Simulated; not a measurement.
# The antisite Al_H in AlH3 (Fd-3m) at charge +1, part 2 of 2

Wanted: the geometry of Al_H at charge +1 in AlH3 (Fd-3m), and the states that it brings. We take a cell of 128 host atoms with 1 H taken out and 1 Al put in.

Plane-wave PAW DFT, LDA, r2SCAN and PBEsol; relaxation and single points of a defect supercell at fixed charge in a uniform background.

So far: The structure; Geometry, LDA.

### Step 3. Levels and charges at this geometry

Level of this step: plane-wave PAW DFT, LDA; single point of a charged defect supercell on the structure relaxed with LDA.

This run also reports how far each state near the gap is spread, and the spin density at the nuclei.

qp1_M1.point/input.yaml reads:

```yaml
crystal:
  checkpoint: "../qp1_M1.relax.run"
  host: checkpoint
total_charge: 1
basis:
  ecutwfc: 420
  xc_grid: 2
hamiltonian:
  xc: lda
kpoints:
  mp_grid: { grid: [1, 1, 1] }
magnetization:
  spin_polarized: true
  initial_magnetization: 1
  spin_locking: { lock_magnetization: hard }
scf:
  occupations: { method: fermi_dirac, width: 0.01 }
  max_iter: 60
output:
  forces: true
  eigenvalues: true
  charged_corrections:
    epsilon: 3.71
    static_epsilon: 7.72
    defect_position: [0.347455, 0.347455, 0.652545]
  eigenstates: { localisation: true }
  populations: true
  efg: {}
checkpoint:
  write: "../qp1_M1.point.run"
  compress: false
  write_wavefunctions: false
  write_every: 100000
```

Launch:

```bash
$ dft run input.yaml --threads 4 --pin off --max-ram 6594MiB --backend cpu --events-out ev --progress --plain --runs-dir out
```

Numbers of over 12 decimals in the logs are rounded to 6 here.

The program printed:

```text
[...]
crystal.checkpoint: the structure is that of <dir>, a `relax` run, at its step 14: its result, under lda at a charge of 1 e; 128 atoms read, 0 with a starting moment; no density is read with it (checkpoint.read); crystal.structure_sha256 for this input is
[...]
Crystal: 128 atoms, lattice volume = 1433.417 Å³
Basis set: ecut = 420 eV, 27941 PW (Γ), exchange–correlation on 180×180×180 points (8 copies of the dense FFT grid, shifted against one another)
Bands: 225, of which v1, the nominal top of the filled ones, is band 97 counted from 1 (96 counted from 0)
Symmetry: 1 space group operations
[...]
k-points: 1
[...]
Starting moments: Σ|m| = 1 μB on 128 of 128 sites
[...]
SCF iter   1: F=—  HF=-18434.027802 eV  |F-HF|=—  |Δ(HF+E_count)|=         —  Δρ=3.73e-2 (↑3.67e-2 ↓3.73e-2)  dr2=6.71e1  dr2_m=3.60e-2  M=1.000 μB ∫|m|=1.024 μB  β_m=0.30  ethr=3.10e-3  ⟨swp⟩=6.0  Hψ=2244  notcnv=0  defer=126
[...]
SCF iter  10: F=-18407.426305 eV  HF=-18407.426305 eV  |F-HF|=3.18e-9  |Δ(HF+E_count)|=   9.72e-8  Δρ=1.60e-7 (↑1.60e-7 ↓1.56e-7)  dr2=2.86e-9  dr2_m=1.21e-11  M=1.000 μB ∫|m|=1.041 μB  ethr=3.13e-11  ⟨swp⟩=3.0  Hψ=764  notcnv=0
SCF 1 converged in 10 iterations: F = -18407.426305 eV  dr2 = 2.86e-9
[...]
SCF converged after 10 iterations
[...]
Magnetization: 1.0000 μB (97.0000 up, 96.0000 down)
Absolute magnetization: 1.0466 μB (∫|ρ↑−ρ↓|, with the PAW one-centre terms)
[...]
Per-site moments (μB) at R_I (Å): [(1.3655192595271935e-5, 0.702166), (1.299079749749731e-5, 0.702086), (-8.594604858926445e-5, 0.698519), [... 125 left out ...]
Free energy (F): -18407.426305 eV
[...]
Internal energy: -18407.426305 eV  (E = F + TS)
E sigma→0 (E₀):  -18407.426305 eV
Fermi energy:    1.204865 (↑ 1.818736, ↓ 0.726102) eV
[...]
--- Forces (eV/Å), atoms counted from 1 ---
  atom   1  Al     0.00167824    -0.00159133    -0.00061293
  atom   2  Al     0.00046606     0.00072373    -0.00139112
  [... 10 atoms left out ...]
  atom  13  H     -0.00082496    -0.00103709    -0.00059895
  [... 1 atom left out ...]
  atom  15  H     -0.00519372    -0.00749416     0.00053843
  [... 3 atoms left out ...]
  atom  19  Al     0.01523493     0.00920754     0.00477047
  atom  20  Al    -0.01533439    -0.01245734     0.00255292
  [... 1 atom left out ...]
  atom  22  Al    -0.01250309    -0.00676532     0.00415104
  atom  23  H      0.00082925    -0.00322409    -0.00449976
  atom  24  H     -0.00031649     0.00491003    -0.00365577
  atom  25  H     -0.00446525     0.00007230    -0.00416496
  [... 4 atoms left out ...]
  atom  30  H      0.00296890     0.00540896     0.00058344
  [... 1 atom left out ...]
  atom  32  H      0.00844480     0.01291190    -0.00232680
  [... 96 atoms left out ...]
  max |Σ_I F_I| component: 1.08e-5 eV/Å
--- PAW observables at the nuclei: V_zz in 10²¹ V/m², potentials from the cell's mean, atoms counted from 1 ---
  [... 24 lines on atoms farther from the defect left out ...]
  atom  13  H  V_zz =    +1.119606   η = 0.2477   by run symmetry: allowed
            electrostatic potential = -36.052504 V   contact ρ = 2.889669 e/Å³   contact ρ_s (e/Å³): all electrons +0.024272, valence +0.024357
  [... 2 lines on atoms farther from the defect left out ...]
  atom  15  H  V_zz =    +1.115988   η = 0.2488   by run symmetry: allowed
[...]
atom  19  Al V_zz =    +1.224471   η = 0.0944   by run symmetry: allowed
[...]
atom  20  Al V_zz =    -0.493382   η = 0.4675   by run symmetry: allowed
[...]
atom  22  Al V_zz =    -2.375860   η = 0.6181   by run symmetry: allowed
[...]
atom  23  H  V_zz =    +1.282527   η = 0.1540   by run symmetry: allowed
[...]
atom  24  H  V_zz =    +1.179251   η = 0.2656   by run symmetry: allowed
[...]
atom  25  H  V_zz =    +1.284182   η = 0.1537   by run symmetry: allowed
[...]
atom  30  H  V_zz =    +0.632789   η = 0.4993   by run symmetry: allowed
[...]
atom  32  H  V_zz =    +0.631777   η = 0.4992   by run symmetry: allowed
[...]
--- Charged-cell corrections in eV (Makov–Payne, q = +1.000 e, ε = 3.710 of the electrons, 7.720 with the ions) ---
[...]
E_corr1          = +0.497122  (monopole, q²α_M/2εL)
  F Makov-Payne    = n/a  (the rows are of the electrons' constant alone; dft place-levels tells what screens the charge)
[...]
--- Band table (eV) ---
[...]
--- Löwdin populations: 128 sites ---
  site symbol       q [e]    m [muB]
     0     Al      2.3279     0.0002
     1     Al      2.3279     0.0002
  [... 10 atoms left out ...]
    12      H      1.1753     0.0106
  [... 1 atom left out ...]
    14      H      1.1751     0.0107
  [... 3 atoms left out ...]
    18     Al      2.4721     0.1415
    19     Al      2.4047     0.1706
  [... 1 atom left out ...]
    21     Al      2.6761     0.2703
    22      H      1.1882     0.0184
    23      H      1.1739     0.0176
    24      H      1.1883     0.0184
  [... 4 atoms left out ...]
    29      H      1.1536     0.0132
  [... 1 atom left out ...]
    31      H      1.1536     0.0134
  [... 96 atoms left out ...]
  spilling = 0.013432 (of n_electrons = 193.000000)
```

The job ended after 33 s (4 threads of Arm Neoverse V2, shared host; peak memory 2.1 GiB; 2.1 min of CPU time).

From eigenstates.tsv, first k-point; energies on the run's zero. The participation number counts the atoms that a state is spread over, of 128; bands count from 0.

```csv
spin,band,energy (eV),occupation,participation,largest share on,share
down,90,-1.257,1.00,42.3,H111,0.06
down,91,-1.250,1.00,37.4,H104,0.07
down,92,-1.247,1.00,36.0,H108,0.10
down,93,-0.600,1.00,10.6,Al22,0.29
down,94,0.027,1.00,74.0,H109,0.02
down,95,0.044,1.00,36.6,Al22,0.13
down,96,1.406,0.00,15.4,Al22,0.17
down,97,2.676,0.00,57.2,Al22,0.06
down,98,2.787,0.00,67.5,Al22,0.05
down,99,2.849,0.00,77.7,Al51,0.03
down,100,2.872,0.00,78.4,Al20,0.04
up,91,-1.253,1.00,37.6,H104,0.07
up,92,-1.251,1.00,36.0,H108,0.10
up,93,-0.747,1.00,11.1,Al22,0.28
up,94,-0.006,1.00,41.7,Al22,0.11
up,95,0.018,1.00,73.7,H111,0.02
up,96,1.004,1.00,15.5,Al22,0.17
up,97,2.634,0.00,53.8,Al22,0.06
up,98,2.753,0.00,62.1,Al22,0.06
up,99,2.822,0.00,81.2,Al20,0.04
up,100,2.830,0.00,76.4,Al83,0.03
up,101,2.854,0.00,69.3,Al19,0.03
```

Under LDA at the zone centre alone, the highest filled state is spin up, spread over 16 of 128 atoms, and the lowest empty one, 0.40 eV above it, is spin down, spread over 15 of 128 atoms.

Löwdin populations of the atoms near the centre, and their excess over far atoms of the same element, which can also hold differences between inequivalent host sites (the log counts sites from 0):

```csv
atom,distance from the centre (Å),electrons,excess
Al19,1.65,2.472,0.142
Al22,1.68,2.676,0.346
Al20,1.85,2.405,0.075
H32,2.15,1.154,-0.037
H30,2.16,1.154,-0.037
H13,2.26,1.175,-0.015
H15,2.26,1.175,-0.015
H25,2.40,1.188,-0.002
```

The atoms' spheres hold 0.26 of the 1 μB, none over 0.04 μB.

Contact couplings A = (2/3) μ0 ge μB gN μN ρs / (2S h), for each element's most abundant magnetic isotope:

```csv
atom,isotope,distance from the centre (Å),contact spin density (e/Å³),A (MHz)
Al20,27Al,1.85,1.48,256.1
Al22,27Al,1.68,1.11,192.1
Al19,27Al,1.65,0.820,141.6
H27,1H,3.60,0.0689,45.7
H25,1H,2.40,0.0476,31.5
H23,1H,2.40,0.0476,31.5
H26,1H,2.62,0.0464,30.8
H24,1H,2.62,0.0460,30.4
Al17,27Al,3.36,0.172,29.8
Al18,27Al,3.35,0.171,29.5
```

### Step 4. Single point on the relaxed structure, r2SCAN

r2SCAN on the same structure is run to see how far the result rests on the functional, though not on the errors that semilocal functionals share. This run also reports how far each state near the gap is spread, and the spin density at the nuclei.

qp1_M1.r2scan/input.yaml, as its differences from qp1_M1.point/input.yaml of step 3:

```diff
@@ -5,6 +5,6 @@
 basis:
-  ecutwfc: 420
+  ecutwfc: 500
   xc_grid: 2
 hamiltonian:
-  xc: lda
+  xc: r2scan
 kpoints:
@@ -28,4 +28,8 @@
   efg: {}
+  band_densities: [{ bands: [v1, v1] }, { bands: [c1, c1] }]
+  write_density: true
+  write_potential: true
+  volumetric_format: npy
 checkpoint:
-  write: "../qp1_M1.point.run"
+  write: "../qp1_M1.r2scan.run"
   compress: false
```

The program printed:

```text
[...]
Warning: This run holds its total moment fixed (magnetization.spin_locking.lock_magnetization: hard) and mixes its density by anderson or broyden (scf.mixing.algorithm, typed or taken by auto). [...]
[...]
Crystal: 128 atoms, lattice volume = 1433.417 Å³
Basis set: ecut = 500 eV, 36325 PW (Γ), exchange–correlation on 192×192×192 points (8 copies of the dense FFT grid, shifted against one another)
Bands: 225, of which v1, the nominal top of the filled ones, is band 97 counted from 1 (96 counted from 0)
Symmetry: 1 space group operations
[...]
k-points: 1
[...]
Starting moments: Σ|m| = 1 μB on 128 of 128 sites
[...]
--- Band table (eV) ---
[...]
--- Löwdin populations: 128 sites ---
  site symbol       q [e]    m [muB]
     0     Al      2.1730     0.0001
     1     Al      2.1729     0.0001
  [... 10 atoms left out ...]
    12      H      1.2253     0.0084
  [... 1 atom left out ...]
    14      H      1.2251     0.0085
  [... 3 atoms left out ...]
    18     Al      2.3323     0.1559
    19     Al      2.2681     0.1972
  [... 1 atom left out ...]
    21     Al      2.6369     0.2977
    22      H      1.2395     0.0189
    23      H      1.2237     0.0183
    24      H      1.2396     0.0189
  [... 4 atoms left out ...]
    29      H      1.2016     0.0118
  [... 1 atom left out ...]
    31      H      1.2017     0.0120
  [... 96 atoms left out ...]
  spilling = 0.014220 (of n_electrons = 193.000000)
--- Band densities, each state counted as filled ---
  window                                       electrons  max residual (eV)  cut levels
  bands: [v1, v1]                    1.000000 + 1.000000             3.1e-4           0
  bands: [c1, c1]                    1.000000 + 1.000000             2.3e-4           0
[key lines of the parts left out:]
SCF converged after 15 iterations
Magnetization: 1.0000 μB (97.0000 up, 96.0000 down)
Free energy (F): -19354.141375 eV
Fermi energy:    1.406925 (↑ 2.015190, ↓ 0.952836) eV
```

It took 92 s on 4 threads; peak memory 3.4 GiB; 6 min of CPU time.

Under r2SCAN at the zone centre alone the largest force component on this structure is 0.14 eV/Å, so it isn't at rest in these settings.

Under r2SCAN at the zone centre alone, the highest filled state is spin up, spread over 13 of 128 atoms, and the lowest empty one, 1.20 eV above it, is spin down, spread over 13 of 128 atoms.

The atoms' spheres hold 0.23 of the 1 μB, none over 0.04 μB.

Isotropic hyperfine couplings from the contact spin densities (Fermi contact term with core polarisation, no dipolar part), the largest:

```csv
atom,isotope,distance from the centre (Å),contact spin density (e/Å³),A (MHz)
Al20,27Al,1.85,1.48,255.1
Al22,27Al,1.68,1.24,214.8
Al19,27Al,1.65,0.780,134.7
H27,1H,3.60,0.0666,44.1
H25,1H,2.40,0.0545,36.1
```

Spin density in the ac plane at fractional y = 0.349, through the centre, with atoms of Al and H within 0.45 Å of it.

Ten even steps from '0' (-0.01 e/Å³) to '9' (0.11 e/Å³), each cell a mean:
```
111111111111111111111111111111111111
111111111111111111111111111111111111
111222111111111111111111111111111111
111222111111111111111111111111111111
111111111211111111111111111111111111
111111112465421111111111111111111111
111221112589952112211111111111111111
111222112479984101221111111111111111
111122211368975200122111111111111111
111111111125664200011111111111111111
111111111111232100011111111111111111
111111111111111100001111111111111111
111111111111111111111111111111111111
111111111111111111111111111111111111
111111111111111111111111111111111111
111111111111111111111111111111111111
111111111111111111111111111111111111
111111111111111111111111111111111111
111111111111111111111111111111111111
111111111111111111111111111111111111
111111111111111111111111111111111111
111111111111111111111111111111111111
111111111111111111111111111111111111
111111111111111111111111111111111111
```
Columns run along a (12.7 Å), rows up along c (12.7 Å). Atoms in or near the plane, at fractional coordinates: Al at (0.06, 0.31), Al at (0.31, 0.07), Al at (0.31, 0.32), H at (0.35, 0.15), H at (0.15, 0.15), H at (0.15, 0.35), Al at (0.06, 0.81), Al at (0.31, 0.56), H at (0.15, 0.66), H at (0.14, 0.86), Al at (0.56, 0.31), Al at (0.81, 0.06), Al at (0.81, 0.31), H at (0.85, 0.15) and more.

### Step 5. Single point, PBEsol

PBEsol on the same structure is run to see how far the result rests on the functional, though not on the errors that semilocal functionals share.

qp1_M1.pbesol/input.yaml reads:

```yaml
crystal:
  checkpoint: "../qp1_M1.relax.run"
  host: checkpoint
total_charge: 1
basis:
  ecutwfc: 420
  xc_grid: 2
hamiltonian:
  xc: pbesol
kpoints:
  mp_grid: { grid: [1, 1, 1] }
magnetization:
  spin_polarized: true
  initial_magnetization: 1
  spin_locking: { lock_magnetization: hard }
scf:
  occupations: { method: fermi_dirac, width: 0.01 }
  max_iter: 60
output:
  forces: true
  eigenvalues: true
  charged_corrections:
    epsilon: 3.71
    static_epsilon: 7.72
    defect_position: [0.347455, 0.347455, 0.652545]
checkpoint:
  read: "../qp1_M1.relax.run"
  write: "../qp1_M1.pbesol.run"
  compress: false
  write_wavefunctions: false
  write_every: 100000
```

The program printed:

```text
[...]
Warning: checkpoint.read: hamiltonian.xc differs: saved lda, current pbesol; the SCF iterates under this deck's functional from the saved state
[...]
Crystal: 128 atoms, lattice volume = 1433.417 Å³
Basis set: ecut = 420 eV, 27941 PW (Γ), exchange–correlation on 180×180×180 points (8 copies of the dense FFT grid, shifted against one another)
Bands: 225, of which v1, the nominal top of the filled ones, is band 97 counted from 1 (96 counted from 0)
Symmetry: 1 space group operations
[...]
k-points: 1
[...]
Starting moments: Σ|m| = 1 μB on 128 of 128 sites; this step starts from the density that it was given
[...]
iter 1 solved again at ethr=1.00e-4 eV; its pass at ethr=3.10e-3 eV (dr2=1.93e-1 eV) is discarded
[...]
--- Forces (eV/Å), atoms counted from 1 ---
  atom   1  Al     0.00364409    -0.00227154     0.00078184
  atom   2  Al    -0.00014642     0.00260560     0.00006200
  [... 10 atoms left out ...]
  atom  13  H     -0.00665861     0.03954060    -0.00573841
  [... 1 atom left out ...]
  atom  15  H      0.03529847    -0.01363650    -0.00457987
  [... 3 atoms left out ...]
  atom  19  Al     0.03161524     0.02543616     0.01851346
  atom  20  Al    -0.02555715    -0.02262743    -0.01860095
  [... 1 atom left out ...]
  atom  22  Al    -0.04289820    -0.03705845     0.05362382
  atom  23  H     -0.00061856    -0.04275786    -0.00036578
  atom  24  H      0.00499816     0.04911730     0.00052670
  atom  25  H     -0.04399600    -0.00129355    -0.00001599
  [... 4 atoms left out ...]
  atom  30  H      0.01818722    -0.02624254    -0.01009957
  [... 1 atom left out ...]
  atom  32  H     -0.02328855     0.02817059    -0.01269346
  [... 96 atoms left out ...]
  max |Σ_I F_I| component: 2.47e-5 eV/Å
[...]
E_corr1          = +0.497122  (monopole, q²α_M/2εL)
[...]
--- Band table (eV) ---
[...]
[key lines of the parts left out:]
SCF converged after 7 iterations
Magnetization: 1.0000 μB (97.0000 up, 96.0000 down)
Free energy (F): -18794.253032 eV
Fermi energy:    1.364205 (↑ 1.967773, ↓ 0.904611) eV
```

Run time: 19 s. Hardware: 4 threads; peak memory 2.3 GiB; 72 s of CPU time.

Under PBEsol at the zone centre alone the largest force component on this structure is 0.05 eV/Å. Filled and empty levels lie 0.59 eV apart, against 0.40 eV under LDA at the same k-points.

The atoms' spheres hold 0.24 of the 1 μB, none over 0.04 μB.

From the caveats of place-levels on the LDA run of this state at the zone centre alone, each cut to its opening words:

- charge +1 (1 μB): how wide its charge is, is not read beside other atoms or cores, and a band state would take no correction
- charge +1 (1 μB): its only k-point is the zone centre, where a defect's energies can be off by tenths of an eV or more
- charge +1 (1 μB): its alignment with the host at atomic sites is doubtful: the mean over the far sites moves by +0.0581 eV from their farther parts to their nearer, more than [...]
- charge +1 (1 μB): its displacements don't fall off away from the defect: farther atoms stand 0.018 Å off the host's places

### Step 6. Results

| Property | Result |
| --- | --- |
| charge | +1 |
| total moment | 1.00 μB, locked in the input |
| energy gained in the first finished relaxation of this state as set up | 13.67 eV, from the randomly displaced start |
| largest displacement from the ideal sites (LDA) | 1.68 Å |
| neighbours of Al22 (LDA) | H 1.98, H 1.98, H 2.39, H 2.58, H 2.59, Al 2.69 Å |
| move of Al22 off its site | 1.68 Å |
| highest filled state at the first k-point (LDA, zone centre alone) | spin up, spread over 16 of 128 atoms |
| lowest empty state at the first k-point (LDA, zone centre alone) | 0.40 eV above it, spin down, spread over 15 of 128 atoms |
| largest contact hyperfine coupling (LDA, zone centre alone) | 256 MHz (27Al, Al20) |
| highest filled state at the first k-point (r2SCAN, zone centre alone) | spin up, spread over 13 of 128 atoms |
| lowest empty state at the first k-point (r2SCAN, zone centre alone) | 1.20 eV above it, spin down, spread over 13 of 128 atoms |
| largest contact hyperfine coupling (r2SCAN, zone centre alone) | 255 MHz (27Al, Al20) |

**Reading.** At charge +1 the cell relaxes by 13.67 eV from its start (a figure that depends in part on that start) in its first finished relaxation; after the last one (LDA) atoms stand up to 1.68 Å from the ideal sites; at the first k-point (LDA, zone centre alone) the highest filled state is spread over 16 of 128 atoms and the lowest empty one lies 0.40 eV above it. place-levels (LDA) holds charge +1 at 1 μB, and puts (+2/+1) at 1.02 eV (no change of the lowest state) and (+1/0) at 0.75 eV (no change of the lowest state) above the valence top, with a gap of 2.85 eV. The energy fell by 13.668 eV from the randomly displaced start; against the sites as typed, Al22 ends farthest off, by 1.68 Å, once the mean shift is taken out. Al22 ends 1.68 Å from where it was put, so the defect's name tells the start alone. Under r2SCAN at the zone centre alone the largest force component on this structure is 0.14 eV/Å, so it isn't at rest in these settings. What this leaves open (LDA results): sampling at the zone centre alone can move energies of charged and open-shell states by tenths of an eV or more in cells of this size; LDA makes the gap too small and tends to spread out bound carriers.

[Logs are printed without paths, hosts, clocks, repeated set-up lines and the standing remarks that a program may print on its own settings, such as how far it seeks lower states.]

[Hosts, paths, dates, database ids (printed as entryN), source tags and the programs' standing remarks are cut or masked in the printed files.]

[A defect's name tells the site on which it was built; relaxed atoms can leave that site.]

[For some hosts the program warned that the k-mesh of the response run may be too coarse for force constants and the static dielectric constant; such warnings are not shown here.]
